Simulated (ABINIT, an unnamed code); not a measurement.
# AlAs (F-43m): G0W0 on several meshes in ABINIT

How does the mesh move the gap of AlAs (F-43m)?

Main program and level: ABINIT 10.8.3; PBE and many-body steps on it, plane waves.

This is a report of a sequence of runs, with most program output left out.

### Step 1. The structure

The structure is cubic, space group F-43m (No. 216). The conventional cell has a = 5.661 Å, b = 5.661 Å, c = 5.661 Å, α = 90.00°, β = 90.00°, γ = 90.00°. Nearest to Al lie 4 As at 2.45 Å. Nearest to As lie 4 Al at 2.45 Å. Farther neighbours are not listed.

The cell and positions come from the Crystallography Open Database and are kept as given unless a step says otherwise.

### Step 2. Empty states on the mesh, 6×6×6 mesh, 428 bands

This step: ABINIT 10.8.3; DFT, PBE, plane waves, norm-conserving pseudopotentials.

The sums over transitions need many empty states on a uniform mesh; this step solves for them.

The input, run.abi:

```
acell 3*1.0 Angstrom
rprim 
  0.000000000000 2.830400000000 2.830400000000
  2.830400000000 0.000000000000 2.830400000000
  2.830400000000 2.830400000000 -0.000000000000
ntypat 2
znucl 13 33
natom 2
typat 1 2
xred 
  0.000000000000 0.000000000000 0.000000000000
  0.250000000000 0.250000000000 0.250000000000
pp_dirpath "pseudos"
pseudos "Al.upf, As.upf"
ecut 44
ngkpt 6 6 6
nshiftk 1
shiftk 0 0 0
kptopt 1
chksymbreak 0
irdden 1
istwfk *1
nband 428
prtvol 0
optdriver 6
gwr_task "HDIAGO"
paral_kgb 0
occopt 1
indata_prefix "in"
outdata_prefix "out"
tmpdata_prefix "tmp"
```

The run is started by

```
OMP_NUM_THREADS=1 mpirun -n 4 abinit run.abi > log
```

Wall time 3.8 min (4 MPI ranks of Arm Neoverse V1, shared host); peak memory 4.3 GiB; 15 min of CPU time.

This step gave:

```
gap                                                           : 1.436 eV
k of the valence top                                          : 0, 0, 0
k of the conduction bottom                                    : 0.5, 0.5, 0
least direct gap                                              : 2.044 eV
k points computed                                             : 16
lowest point of the top converged band, above the valence top : 236.9982 eV
```

On this mesh the gap is 1.436 eV.

The density comes from a self-consistent run that is not shown.

### Step 3. Screening, 6×6×6 mesh, 179 bands, screening to 212.2 eV

The RPA dielectric matrix is built and inverted for each q.

This step: RPA screening on PBE, plane waves, norm-conserving pseudopotentials.

Edit run.abi of step 2 so:

```diff
@@ -20,10 +20,11 @@
 chksymbreak 0
-irdden 1
 istwfk *1
-nband 428
-prtvol 0
-optdriver 6
-gwr_task "HDIAGO"
-paral_kgb 0
 occopt 1
+irdwfk 1
+optdriver 3
+nband 179
+ecuteps 7.8
+inclvkb 2
+awtr 1
+symchi 1
 indata_prefix "in"
```

Wall time 8.5 min (4 MPI ranks); peak memory 2.5 GiB.

This step gave:

- ε∞ with local fields, on this mesh, along the program's q direction: 10.14
- the same without local fields: 11.51
- plasma frequency: 28.12 eV
- plane waves in the screening matrix: 331

Local fields lower ε∞ by 12 %.

### Step 4. 6×6×6

The self-energy is evaluated for the states that the input lists, and the levels follow from it, in one-shot runs by the linearised quasiparticle equation.

This step: G0W0 on PBE, plane waves, norm-conserving pseudopotentials.

Edit run.abi of step 3 so:

```diff
@@ -23,8 +23,17 @@
 irdwfk 1
-optdriver 3
+optdriver 4
 nband 179
+gwcalctyp 0
+ecutsigx 44
+symsigma 1
+nkptgw 2
+kptgw 
+  0.0000000000 0.0000000000 0.0000000000
+  0.5000000000 0.5000000000 0.0000000000
+bdgw 
+  11 17
+  12 15
 ecuteps 7.8
-inclvkb 2
-awtr 1
-symchi 1
+irdscr 1
+ppmodel 1
 indata_prefix "in"
```

Elapsed: 59 s, on 4 MPI ranks; peak memory 2.5 GiB.

Numbers from this step:

* G0W0 gap on the points computed: 2 eV
* starting gap on the mesh: 1.436 eV
* k of the valence top: 0, 0, 0
* k of the conduction bottom: 0.5, 0.5, 0
* Z at the valence top: 0.784
* Z at the conduction bottom: 0.802
* least direct G0W0 gap on the computed points: 2.802 eV

The gap on the mesh goes from 1.44 eV to 2.00 eV, a correction of +0.56 eV.

### Step 5. Empty states on the mesh, 4×4×4 mesh, 187 bands

This step: DFT, PBE, plane waves, norm-conserving pseudopotentials.

Edit run.abi of step 4 so:

```diff
@@ -15,3 +15,3 @@
 ecut 44
-ngkpt 6 6 6
+ngkpt 4 4 4
 nshiftk 1
@@ -20,20 +20,10 @@
 chksymbreak 0
+irdden 1
 istwfk *1
+nband 187
+prtvol 0
+optdriver 6
+gwr_task "HDIAGO"
+paral_kgb 0
 occopt 1
-irdwfk 1
-optdriver 4
-nband 179
-gwcalctyp 0
-ecutsigx 44
-symsigma 1
-nkptgw 2
-kptgw 
-  0.0000000000 0.0000000000 0.0000000000
-  0.5000000000 0.5000000000 0.0000000000
-bdgw 
-  11 17
-  12 15
-ecuteps 7.8
-irdscr 1
-ppmodel 1
 indata_prefix "in"
```

Wall time 1.8 min (4 MPI ranks); peak memory 4.2 GiB; 7.3 min of CPU time.

Numbers from this step:

```yaml
gap: 1.436 eV
k_of_the_valence_top: 0, 0, 0
k_of_the_conduction_bottom: 0.5, 0.5, 0
least_direct_gap: 2.044 eV
k_points_computed: 8
lowest_point_of_the_top_converged_band_above_the_valence_top: 126.5567 eV
```

On this mesh the gap is 1.436 eV.

### Step 6. Screening, 4×4×4 mesh, 179 bands, screening to 212.2 eV

This step: RPA screening on PBE, plane waves, norm-conserving pseudopotentials.

Edit run.abi of step 5 so:

```diff
@@ -20,10 +20,11 @@
 chksymbreak 0
-irdden 1
 istwfk *1
-nband 187
-prtvol 0
-optdriver 6
-gwr_task "HDIAGO"
-paral_kgb 0
 occopt 1
+irdwfk 1
+optdriver 3
+nband 179
+ecuteps 7.8
+inclvkb 2
+awtr 1
+symchi 1
 indata_prefix "in"
```

Wall time 71 s (4 MPI ranks); peak memory 1.4 GiB; 4.7 min of CPU time.

This step gave:

```yaml
eps_infinity_with_local_fields_on_this_mesh_along_the_program_s_q_direction: 14.22
the_same_without_local_fields: 15.96
plasma_frequency: 28.12 eV
plane_waves_in_the_screening_matrix: 331
```

### Step 7. 4×4×4

This step: G0W0 on PBE, plane waves, norm-conserving pseudopotentials.

Edit run.abi of step 6 so:

```diff
@@ -23,8 +23,17 @@
 irdwfk 1
-optdriver 3
+optdriver 4
 nband 179
+gwcalctyp 0
+ecutsigx 44
+symsigma 1
+nkptgw 2
+kptgw 
+  0.0000000000 0.0000000000 0.0000000000
+  0.5000000000 0.5000000000 0.0000000000
+bdgw 
+  11 17
+  12 15
 ecuteps 7.8
-inclvkb 2
-awtr 1
-symchi 1
+irdscr 1
+ppmodel 1
 indata_prefix "in"
```

Run time: 29 s. Hardware: 4 MPI ranks; peak memory 1.4 GiB.

Numbers from this step:

| Property | Result |
| --- | --- |
| G0W0 gap on the points computed | 1.976 eV |
| starting gap on the mesh | 1.436 eV |
| k of the valence top | 0, 0, 0 |
| k of the conduction bottom | 0.5, 0.5, 0 |
| Z at the valence top | 0.785 |
| Z at the conduction bottom | 0.803 |
| least direct G0W0 gap on the computed points | 2.801 eV |

Against G0W0 in ABINIT (6×6×6 mesh, 179 bands, screening to 212.2 eV, Godby-Needs plasmon pole), the gap moves by −0.024 eV.

### Step 8. The runs together

Times are wall times on 4 MPI ranks of Arm Neoverse V1, shared host. The host was busy with other work, so they are no guide to cost. A run's time includes the screening step that it read.

```csv
run,mesh,bands,screening cutoff (eV),DFT gap (eV),gap on the mesh (eV),direct (eV),ε∞ used,time
6×6×6,6×6×6,179,212.2,1.436,2.000,2.802,10.14,9.5 min
4×4×4,4×4×4,179,212.2,1.436,1.976,2.801,14.22,1.7 min
```

### Step 9. Summary of results

* 6×6×6: 2.000 eV
* 4×4×4: 1.976 eV
* known limits: not at the basis limit; no spin-orbit coupling; coarse k mesh

**Reading.** 4×4×4: −0.024 eV against 6×6×6. Bands and cutoff are finite, so the gap is not at the basis limit. The miss can reach some tenths of an eV and take either sign; the mesh is an error of its own. In the G0W0 runs levels were corrected at 2 k points alone, so a gap called «on the mesh» is the least over those, and an edge elsewhere would be missed. The many-body steps are scalar-relativistic: spin-orbit coupling is not in them.

[Paths, hosts, dates, memory and timing lines, banners, echoed tables and standing remarks are left out of the program output.]

[Logs are printed without paths, hosts, clocks, repeated set-up lines and the standing remarks that a program may print on its own settings, such as how far it seeks lower states.]

[Runs of the session that timed out or met a known fault of the program may be left out.]

[Hosts, paths, dates, database ids (printed as entryN), source tags and the programs' standing remarks are cut or masked in the printed files.]

[G0W0 gaps are taken among the corrected bands and points alone; a level outside them can change the order at an edge.]

[Where the unnamed code stands beside ABINIT at settings called matched, ABINIT's density can come from a denser mesh and the files from another edition; pairs whose starting gaps differed by over 0.03 eV were left out, so agreement reads better than it is.]
